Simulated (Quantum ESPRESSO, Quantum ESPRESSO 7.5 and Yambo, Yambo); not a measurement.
# Beyond one shot: PbO (P4/nmm)

How far does self-consistency move the gap of PbO (P4/nmm)?

Calculated with Quantum ESPRESSO 7.5 and Yambo 5.3.0; PBE and many-body steps on it, plane waves.

The database entry behind the starting cell differs from later determinations by our own check (c about 1 % long), so it need not match the best structure at ambient conditions.

## 1. Starting point

Symmetry: P4/nmm, No. 129, tetragonal system. The conventional cell has a = 3.960 Å, b = 3.960 Å, c = 5.070 Å, α = 90.00°, β = 90.00°, γ = 90.00°. Nearest to Pb lie 4 O at 2.32 Å. Nearest to O lie 4 Pb at 2.32 Å. Farther neighbours and most contacts between anions are not listed.

As a file:

```cif
data_structure
_symmetry_space_group_name_H-M 'P4/nmm:1'
_symmetry_Int_Tables_number 129
_cell_length_a 3.9600
_cell_length_b 3.9600
_cell_length_c 5.0700
_cell_angle_alpha 90.000
_cell_angle_beta 90.000
_cell_angle_gamma 90.000
_cell_volume 79.51
loop_
_atom_site_label
_atom_site_type_symbol
_atom_site_symmetry_multiplicity
_atom_site_Wyckoff_symbol
_atom_site_fract_x
_atom_site_fract_y
_atom_site_fract_z
_atom_site_occupancy
Pb1 Pb 2 c 0.00000 0.50000 0.23851 1
O1 O 2 a 0.00000 0.00000 0.00000 1
```

The cell and positions come from the Crystallography Open Database and are kept as given unless a step says otherwise. Spin-orbit coupling is left out unless a step names it.

## 2. Empty states on the mesh, 4×4×2 mesh, 145 bands

This step: Quantum ESPRESSO 7.5; DFT, PBE, plane waves, norm-conserving pseudopotentials.

The sums over transitions need many empty states on a uniform mesh; this step solves for them.

The input, pw.in:

```
&control
  calculation = 'nscf'
  prefix = 'x'
  outdir = 'o'
  pseudo_dir = 'pseudo'
/
&system
  ibrav = 0
  nat = 4
  ntyp = 2
  ecutwfc = 76.0
  nbnd = 145
  force_symmorphic = .true.
/
&electrons
  conv_thr = 1e-9
  electron_maxstep = 80
  diago_full_acc = .true.
  diago_thr_init = 5e-6
/
ATOMIC_SPECIES
  Pb 207.2 Pb.upf
  O 15.999 O.upf
CELL_PARAMETERS angstrom
  3.9600000000 0.0000000000 0.0000000000
  0.0000000000 3.9600000000 0.0000000000
  0.0000000000 0.0000000000 5.0700000000
ATOMIC_POSITIONS crystal
  Pb 0.0000000000 0.5000000000 0.2385140000
  Pb 0.5000000000 0.0000000000 0.7614860000
  O 0.0000000000 0.0000000000 0.0000000000
  O 0.5000000000 0.5000000000 0.0000000000
K_POINTS automatic
  4 4 2 0 0 0
```

Launch:

```
OMP_NUM_THREADS=1 mpirun -n 8 pw.x -nk 4 -in pw.in > pw.out
```

What it wrote:

```text
Program PWSCF v.7.5 starts

     This program is part of the open-source Quantum ESPRESSO suite
     for quantum simulation of materials; please cite
         "P. Giannozzi et al., J. Phys.:Condens. Matter 21 395502 (2009);
         "P. Giannozzi et al., J. Phys.:Condens. Matter 29 465901 (2017);
         "P. Giannozzi et al., J. Chem. Phys. 152 154105 (2020);
     in publications or presentations arising from this work. More details at

     Atomic positions and unit cell read from directory:
     o/x.save/

     Message from routine setup:
[...]
-128.2830-128.2830 -69.9774 -69.9773 -69.9771 -69.9770 -69.9735 -69.9729
[...]
44.5791  45.4382  45.7789  46.5083  46.5506  46.8208  47.3082  47.4017
     [... 7 further rows ...]
    74.1494  74.6643  75.1311  75.3503  75.4141  76.3751  76.7433  77.2865
    77.3616

          k = 0.0000 0.2500-0.3905 (  6018 PWs)   bands (ev):

     [... further k-points ...]

     highest occupied, lowest unoccupied level (ev):    10.4904   11.6307

     XML data file, pseudopotentials, collected wavefunctions

=------------------------------------------------------------------------------=
   JOB DONE.
=------------------------------------------------------------------------------=
```

Wall time 7.6 s (8 MPI ranks of Intel Xeon 6975P-C (Granite Rapids), shared host); peak memory 0.76 GiB.

This step gave:

* gap: 1.140 eV
* k of the valence top: 0, 0, 0
* k of the conduction bottom: -0.5, -0.5, 0
* least direct gap: 2.140 eV
* k points computed: 12
* lowest point of the top converged band, above the valence top: 66.6389 eV

On this mesh the gap is 1.140 eV.

The density comes from a self-consistent run that is not shown.

## 3. Conversion and set-up

This step: Yambo 5.3.0; conversion and set-up on PBE, plane waves, norm-conserving pseudopotentials.

The states are converted to the many-body program's format and the q mesh is built.

Launch:

```
(cd o/x.save; p2y > p2y.log; mv SAVE ../..); yambo > setup.log
```

What it wrote:

```text
 Yambo, version 5.3.0

 [02] CORE Variables Setup
 =========================

  [02.01] Unit cells
  ==================

  Cell kind             :  Unknown
  Atoms in the cell     :  Pb  O
  number of Pb atoms    :  2
  number of O  atoms    :  2

  List of atomic masses
  Mass of Pb    :  207.2000
  Mass of O     :  15.99900

  List of atomic coordinates    : [cc]
  Pb1       :  0.000000  3.741658  2.285182  order 1
  Pb2       :  3.741658  0.000000  7.295730  order 2
  O1       :  0.000000  0.000000  0.000000  order 3
  O2       :  3.741658  3.741658  0.000000  order 4

[...]
K/Q-points units:
 rlu = crystal or reduced units; cc = cartesian coordinates; iku = interal k-units

 Q [ 1]         [rlu]:  0.000000  0.000000  0.000000
 Q [ 2]         [rlu]:  0.000000  0.000000 -0.500000
 Q [ 3]         [rlu]:  0.000000  0.250000  0.000000
[...]
Q [ 8]         [rlu]:  0.250000  0.250000 -0.500000
 Q [ 9]         [rlu]:  0.250000 -0.500000  0.000000
 Q [10]         [rlu]:  0.250000 -0.500000 -0.500000
 Q [11]         [rlu]: -0.500000 -0.500000  0.000000
 Q [12]         [rlu]: -0.500000 -0.500000 -0.500000

  [03.01] X indexes
  =================

   [03.01.01] Sigma indexes
   ========================

 [06] Game Over & Game summary
```

## 4. G0W0

Now the one-shot GW correction: screening in the RPA, then the self-energy of the levels asked for.

This step: G0W0 on PBE, plane waves, norm-conserving pseudopotentials.

The input, gw1.in:

```
HF_and_locXC
gw0
dyson
ppa
em1d
rim_cut
RandQpts= 1000000
RandGvec= 1 RL
EXXRLvcs= 76 Ry
VXCRLvcs= 304 Ry
Chimod= "HARTREE"
% BndsRnXp
 1 | 145 |
%
NGsBlkXp= 11 Ry
% LongDrXp
 1 | 1 | 1 |
%
% GbndRnge
 1 | 145 |
%
DysSolver= "n"
ExtendOut
PPAPntXp= 27.21138 eV
% QPkrange
 1 | 1 | 27 | 30 |
 11 | 11 | 27 | 30 |
%
```

Launch:

```
OMP_NUM_THREADS=1 mpirun -n 8 yambo -F gw1.in -J gw1 -C gw1 > gw1.log
```

What it wrote:

```text
 Yambo, version 5.3.0

 [02] CORE Variables Setup
 =========================

  [... cell, symmetries and grids as in the set-up ...]

  [02.05] Energies & Occupations
  ==============================

  [X] === General ===
  [X] Electronic Temperature                        :  0.000000  0.000000 [eV K]
  [X] Bosonic    Temperature                        :  0.000000  0.000000 [eV K]
  [X] Finite Temperature mode                       : no
  [X] El. density                                   :  0.70435E+24 [cm-3]
  [X] Fermi Level                                   :  10.49037 [eV]

  [X] === Gaps and Widths ===
  [X] Conduction Band Min                           :  1.140335 [eV]
  [X] Valence Band Max                              :  0.000000 [eV]
  [X] Filled Bands                                  :  28
  [X] Empty Bands                                   :   29  145
  [X] Direct Gap                                    :  2.139708 [eV]
  [X] Direct Gap localized at k                     :  11
  [X] Indirect Gap                                  :  1.140335 [eV]
  [X] Indirect Gap between kpts                     :   1  11
  [X] Last valence band width                       :  1.733892 [eV]
  [X] 1st conduction band width                     :  2.397837 [eV]

 [03] Transferred momenta grid and indexing
 ==========================================

 IBZ Q-points                                      :  12
 BZ  Q-points                                      :   32

 K/Q-points units:
 rlu = crystal or reduced units; cc = cartesian coordinates; iku = interal k-units

 Q [ 1]         [rlu]:  0.000000  0.000000  0.000000
 Q [ 2]         [rlu]:  0.000000  0.000000 -0.500000
 Q [ 3]         [rlu]:  0.000000  0.250000  0.000000
 Q [ 4]         [rlu]:  0.000000  0.250000 -0.500000
 Q [ 5]         [rlu]:  0.000000 -0.500000  0.000000
 Q [ 6]         [rlu]:  0.000000 -0.500000 -0.500000
 Q [ 7]         [rlu]:  0.250000  0.250000  0.000000
 Q [ 8]         [rlu]:  0.250000  0.250000 -0.500000
 Q [ 9]         [rlu]:  0.250000 -0.500000  0.000000
 Q [10]         [rlu]:  0.250000 -0.500000 -0.500000
 Q [11]         [rlu]: -0.500000 -0.500000  0.000000
 Q [12]         [rlu]: -0.500000 -0.500000 -0.500000

 [04] Coloumb potential Random Integration (RIM)
 ===============================================

  [04.01] RIM initialization
  ==========================

  * Diagonal components only detected *

  8 x (sBL volume)        :  0.115581 [a.u.]
  sBZ random points       :  1000000
  Points outside the sBZ  :   7992674
  RL volume               :  0.462322 [a.u.]
  Integrated volume       :  0.462746 [a.u.]

  [04.02] RIM integrals
  =====================

  Gamma point sphere radius             :  0.088358 [a.u.]
  Points outside the sphere             :   799859
  [Int_sBZ(q=0) 1/q^2]*(Vol_sBZ)^(-1/3) =:  7.508321
                                 should be <:  7.795600

  Summary of Coulomb integrals for non-metallic bands |Q|[au] RIM/Bare

  Q [1] 0.100000E-4 0.963149 * Q [3] 0.209906 0.939180
  Q [7] 0.296853 0.985912 * Q [2] 0.327901 1.190425
  Q [4] 0.389333 1.098551 * Q [5] 0.419813 0.988250
  Q [8] 0.442313 1.058096 * Q [9] 0.469365 0.992508
  Q [6] 0.532693 1.023701 * Q [10] 0.572558 1.017510
  Q [11] 0.593705 0.996346 * Q [12] 0.678237 1.008321

 [05] Dipoles
 ============

  [05.01] Setup: observables and procedures
  =========================================

  [WARNING] [x,Vnl] slows the Dipoles computation. To neglect it rename the ns.kb_pp file

 [06] Dynamic Dielectric Matrix (PPA)
 ====================================

 [SLK-Inversion]  Pools        :  2
 [SLK-Inversion]  BLACS grid   :  2  2

 [WR./gw1//ndb.pp]---------------------------------------------------------------
  Brillouin Zone Q/K grids (IBZ/BZ)                :   12   32   12   32
  RL vectors                                       :   7421 [WF]
  Coulomb cutoff potential                         : none
  Electronic Temperature                           :  0.000000 [K]
  Bosonic    Temperature                           :  0.000000 [K]
  PPA    diel. fun.  energies                      : Perdew, Burke & Ernzerhof(X)+Perdew, Burke & Ernzerhof(C)
  wavefunctions                                    : Perdew, Burke & Ernzerhof(X)+Perdew, Burke & Ernzerhof(C)
  Global Gauge                                     : length
  X matrix size                                    :   347
  X band range                                     :    1  145
  X e/h energy range                               : -1.000000 -1.000000 [eV]
  X Time ordering                                  : R
  X Hxc Kernel                                     : HARTREE
  X Drude frequency                                :  0.000000  0.000000
  X poles                                          :  100.0000 [o/o]
  RL vectors in the sum                            :   7421
  [r,Vnl] included                                 : yes
  Field direction                                  :  0.577350E-5  0.577350E-5  0.577350E-5
  BZ energy Double Grid                            : no
  BZ energy DbGd points                            : 0
  BZ Q point size factor                           : -1.000000
  X Optical Averaged directions                    : none

 [07] Local Exchange-Correlation + Non-Local Fock
 ================================================

 [VXC] Plane waves :   48109
 [EXS] Plane waves :   6039

 QP @ state[ 1 ] K range:  1  1
 QP @ state[ 1 ] b range:  27  30
 QP @ state[ 2 ] K range:  11  11
 QP @ state[ 2 ] b range:  27  30

 [xc] Functional : Perdew, Burke & Ernzerhof(X)+Perdew, Burke & Ernzerhof(C)
 [xc] LIBXC used to calculate xc functional
  PP Number of Atomic Species                      :  2
  NLCC RL compoments                               :   48109
  PP Number of Atomic Species                      :  2
  NLCC RL compoments                               :   48109

 [xc] E_xc :  -38.90203 [Ha]
      E_xc :  -77.80407 [Ry]

  Local XC kind (lXC) : Perdew, Burke & Ernzerhof(X)+Perdew, Burke & Ernzerhof(C)
  Non-Local XC kind (nlXC) : Hartree-Fock

  Corrections @ K [1] :  [eV]
 <27|nlXC|27> = -24.38335  0.18393E-16 <27|lXC|27> = -19.64458 -0.75527E-15
 <28|nlXC|28> = -20.42662 -0.16977E-16 <28|lXC|28> = -18.04754 -0.75527E-15
 <29|nlXC|29> = -8.474806 -0.60528E-17 <29|lXC|29> = -12.42385  0.000000
 <30|nlXC|30> = -6.816524  0.12640E-17 <30|lXC|30> = -11.34141  0.000000

  Corrections @ K [11] :  [eV]
 <27|nlXC|27> = -24.98348 -0.89442E-17 <27|lXC|27> = -20.40857  0.000000
 <28|nlXC|28> = -24.98331  0.13381E-16 <28|lXC|28> = -20.40857  0.000000
 <29|nlXC|29> = -6.808502  0.91890E-17 <29|lXC|29> = -10.08602  0.000000
 <30|nlXC|30> = -6.808506 -0.30438E-17 <30|lXC|30> = -10.08602 -0.23602E-16

 [08] Dyson equation: Newton solver
 ==================================

  [08.01] G0W0 (W PPA)
  ====================

  [  GW  ] Bands range     :    1  145
  [GW/PPA] G damping       :  0.100000 [eV]

  QP @ state[ 1 ] K range:  1  1
  QP @ state[ 1 ] b range:  27  30
  QP @ state[ 2 ] K range:  11  11
  QP @ state[ 2 ] b range:  27  30

   Sc/G bands                                       :    1  145
   Sc/G damping                                     :  0.100000 ev
   Sc bands terminator                              : no
   Sx RL components                                 :   6039

   QP @ state[ 1 ] K range                          :  1  1
   QP @ state[ 1 ] b range                          :  27  30
   QP @ state[ 2 ] K range                          :  11  11
   QP @ state[ 2 ] b range                          :  27  30
   GF energies kind                                 : Perdew, Burke & Ernzerhof(X)+Perdew, Burke & Ernzerhof(C)
   GF WF`s kind                                     : Perdew, Burke & Ernzerhof(X)+Perdew, Burke & Ernzerhof(C)
   Xs energies kind                                 : Perdew, Burke & Ernzerhof(X)+Perdew, Burke & Ernzerhof(C)
   Xs WF`s kind                                     : Perdew, Burke & Ernzerhof(X)+Perdew, Burke & Ernzerhof(C)

 [11] Game Over & Game summary
```

This step gave:

| Property | Result |
| --- | --- |
| G0W0 gap on the points computed | 1.214 eV |
| starting gap on the mesh | 1.140 eV |
| k of the valence top | 0, 0, 0 |
| k of the conduction bottom | -0.5, -0.5, 0 |
| least direct G0W0 gap on the computed points | 2.095 eV |
| Z at the valence top | 0.7890 |
| Z at the conduction bottom | 0.8363 |

The gap on the mesh goes from 1.14 eV to 1.21 eV, a correction of +0.07 eV.

## 5. evGW0, cycle 1

This step: evGW0 on PBE, plane waves, norm-conserving pseudopotentials.

gw3.in, as its differences from gw1.in of step 4:

```diff
@@ -25,4 +25,4 @@
 % QPkrange
- 1 | 1 | 27 | 30 |
- 11 | 11 | 27 | 30 |
+ 1 | 12 | 26 | 31 |
 %
+GfnQPdb= "E < ./gw2/ndb.QP"
```

Launch:

```
OMP_NUM_THREADS=1 mpirun -n 8 yambo -F gw3.in -J gw3,gw1_W -C gw3 > gw3.log
```

What it wrote:

```text
 Yambo, version 5.3.0

 [02] CORE Variables Setup
 =========================

  [... cell, symmetries and grids as in the set-up ...]

  [02.05] Energies & Occupations
  ==============================

  [X] === General ===
  [X] Electronic Temperature                        :  0.000000  0.000000 [eV K]
  [X] Bosonic    Temperature                        :  0.000000  0.000000 [eV K]
  [X] Finite Temperature mode                       : no
  [X] El. density                                   :  0.70435E+24 [cm-3]
  [X] Fermi Level                                   :  10.49037 [eV]

  [X] === Gaps and Widths ===
  [X] Conduction Band Min                           :  1.140335 [eV]
  [X] Valence Band Max                              :  0.000000 [eV]
  [X] Filled Bands                                  :  28
  [X] Empty Bands                                   :   29  145
  [X] Direct Gap                                    :  2.139708 [eV]
  [X] Direct Gap localized at k                     :  11
  [X] Indirect Gap                                  :  1.140335 [eV]
  [X] Indirect Gap between kpts                     :   1  11
  [X] Last valence band width                       :  1.733892 [eV]
  [X] 1st conduction band width                     :  2.397837 [eV]

 [03] Transferred momenta grid and indexing
 ==========================================

 IBZ Q-points                                      :  12
 BZ  Q-points                                      :   32

 K/Q-points units:
 rlu = crystal or reduced units; cc = cartesian coordinates; iku = interal k-units

 Q [ 1]         [rlu]:  0.000000  0.000000  0.000000
 Q [ 2]         [rlu]:  0.000000  0.000000 -0.500000
 Q [ 3]         [rlu]:  0.000000  0.250000  0.000000
[...]
[G+QP] Direct Gap localized at k                  :  11
  [G+QP] Indirect Gap                               :  1.214568 [eV]
  [G+QP] Indirect Gap between kpts                  :   1  11
  [G+QP] Last valence band width                    :  2.136521 [eV]
  [G+QP] 1st conduction band width                  :  2.781707 [eV]

  [coarse-grid] Minimum Bare Gap        [ev]:  1.140335
  [coarse-grid] Minimum Gap Correction  [ev]:  0.074233

  Eqp @ K [ 1]
  -154.1968 -154.1967  -89.4027  -89.4027  -89.4022  -89.4022  -89.3985  -89.3976
  -20.37088 -19.77257 -17.82658 -17.82658 -17.75957 -17.75630 -17.66255 -17.58117
  -17.57787 -17.57787 -17.55910 -16.06203  -8.06546  -7.51120  -4.68011  -4.68011
[...]
Eqp @ K [ 2]
[...]
Eqp @ K [ 3]
[...]
Eqp @ K [ 8]
[...]
Eqp @ K [ 9]
[...]
[... 13 further rows ...]
   16.57430  16.57431  19.30563  19.30563  20.89011  20.89011  21.68102  21.68103
   22.21895  22.21895  22.27706  22.27706  24.79014  24.79014  26.75097  26.75097

 [07] Dipoles
 ============

  [07.01] Setup: observables and procedures
  =========================================

 [08] Dynamic Dielectric Matrix (PPA)
 ====================================

   Sc/G bands                                       :    1  145
   Sc/G damping                                     :  0.100000 ev
   Sc bands terminator                              : no
   Sx RL components                                 :   6039

   QP @ state[ 1 ] K range                          :   1  12
   QP @ state[ 1 ] b range                          :  26  31
   GF energies kind                                 : Perdew, Burke & Ernzerhof(X)+Perdew, Burke & Ernzerhof(C)+ E < ./gw2/ndb.QP + @E Fit
   GF WF`s kind                                     : Perdew, Burke & Ernzerhof(X)+Perdew, Burke & Ernzerhof(C)
   Xs energies kind                                 : Perdew, Burke & Ernzerhof(X)+Perdew, Burke & Ernzerhof(C)
   Xs WF`s kind                                     : Perdew, Burke & Ernzerhof(X)+Perdew, Burke & Ernzerhof(C)

 [13] Game Over & Game summary
```

Numbers from this step:

| Property | Result |
| --- | --- |
| quasiparticle gap on the mesh | 1.251 eV |
| gap of the density functional on the mesh | 1.140 eV |
| k of the valence top | 0, 0, 0 |
| k of the conduction bottom | -0.5, -0.5, 0 |
| least direct quasiparticle gap on the computed points | 2.142 eV |
| Z at the valence top | 0.7934 |
| Z at the conduction bottom | 0.8410 |

Against G0W0 in Yambo (4×4×2 mesh, 145 bands, screening to 149.7 eV, Godby-Needs plasmon pole), the gap moves by +0.037 eV.

The program's own table gives 1.263 eV, which is too large where the input levels are shifted: this version takes Σc at the unshifted level E₀, yet steps from the shifted one. The value above is the Newton step from E₀, E₀ + Z(Σc + Σx − Vxc), rebuilt from the printed columns.

## 6. evGW0, cycle 2

The corrected levels of the last cycle go back in.

gw4.in, as its differences from gw3.in of step 5:

```diff
@@ -27,2 +27,2 @@
 %
-GfnQPdb= "E < ./gw2/ndb.QP"
+GfnQPdb= "E < ./gw3_fix/ndb.QP"
```

Launch:

```
OMP_NUM_THREADS=1 mpirun -n 8 yambo -F gw4.in -J gw4,gw1_W -C gw4 > gw4.log
```

What it wrote:

```text
 Yambo, version 5.3.0

 [02] CORE Variables Setup
 =========================

  [... cell, symmetries and grids as in the set-up ...]

  [02.05] Energies & Occupations
  ==============================

  [X] === General ===
  [X] Electronic Temperature                        :  0.000000  0.000000 [eV K]
  [X] Bosonic    Temperature                        :  0.000000  0.000000 [eV K]
  [X] Finite Temperature mode                       : no
  [X] El. density                                   :  0.70435E+24 [cm-3]
[...]
Sx RL components                                 :   6039

   QP @ state[ 1 ] K range                          :   1  12
   QP @ state[ 1 ] b range                          :  26  31
   GF energies kind                                 : Perdew, Burke & Ernzerhof(X)+Perdew, Burke & Ernzerhof(C)+ E < ./gw2/ndb.QP + @E Fit+ E < ./gw3_fix/
   GF WF`s kind                                     : Perdew, Burke & Ernzerhof(X)+Perdew, Burke & Ernzerhof(C)
   Xs energies kind                                 : Perdew, Burke & Ernzerhof(X)+Perdew, Burke & Ernzerhof(C)
   Xs WF`s kind                                     : Perdew, Burke & Ernzerhof(X)+Perdew, Burke & Ernzerhof(C)

 [13] Game Over & Game summary
```

Numbers from this step:

```
quasiparticle gap on the mesh                         : 1.257 eV
gap of the density functional on the mesh             : 1.140 eV
k of the valence top                                  : 0, 0, 0
k of the conduction bottom                            : -0.5, -0.5, 0
least direct quasiparticle gap on the computed points : 2.153 eV
```

Against the cycle before, the gap moves by +0.007 eV.

The program's own table gives 1.275 eV, which is too large where the input levels are shifted: this version takes Σc at the unshifted level E₀, yet steps from the shifted one. The value above is the Newton step from E₀, E₀ + Z(Σc + Σx − Vxc), rebuilt from the printed columns.

(Part 1 of 2 ends here.)

[Paths, hosts, dates, memory and timing lines, banners, echoed tables and standing remarks are left out of the program output.]

[Logs are printed without paths, hosts, clocks, repeated set-up lines and the standing remarks that a program may print on its own settings, such as how far it seeks lower states.]

[Runs of the session that timed out or met a known fault of the program may be left out.]

[Hosts, paths, dates, database ids (printed as entryN), source tags and the programs' standing remarks are cut or masked in the printed files.]
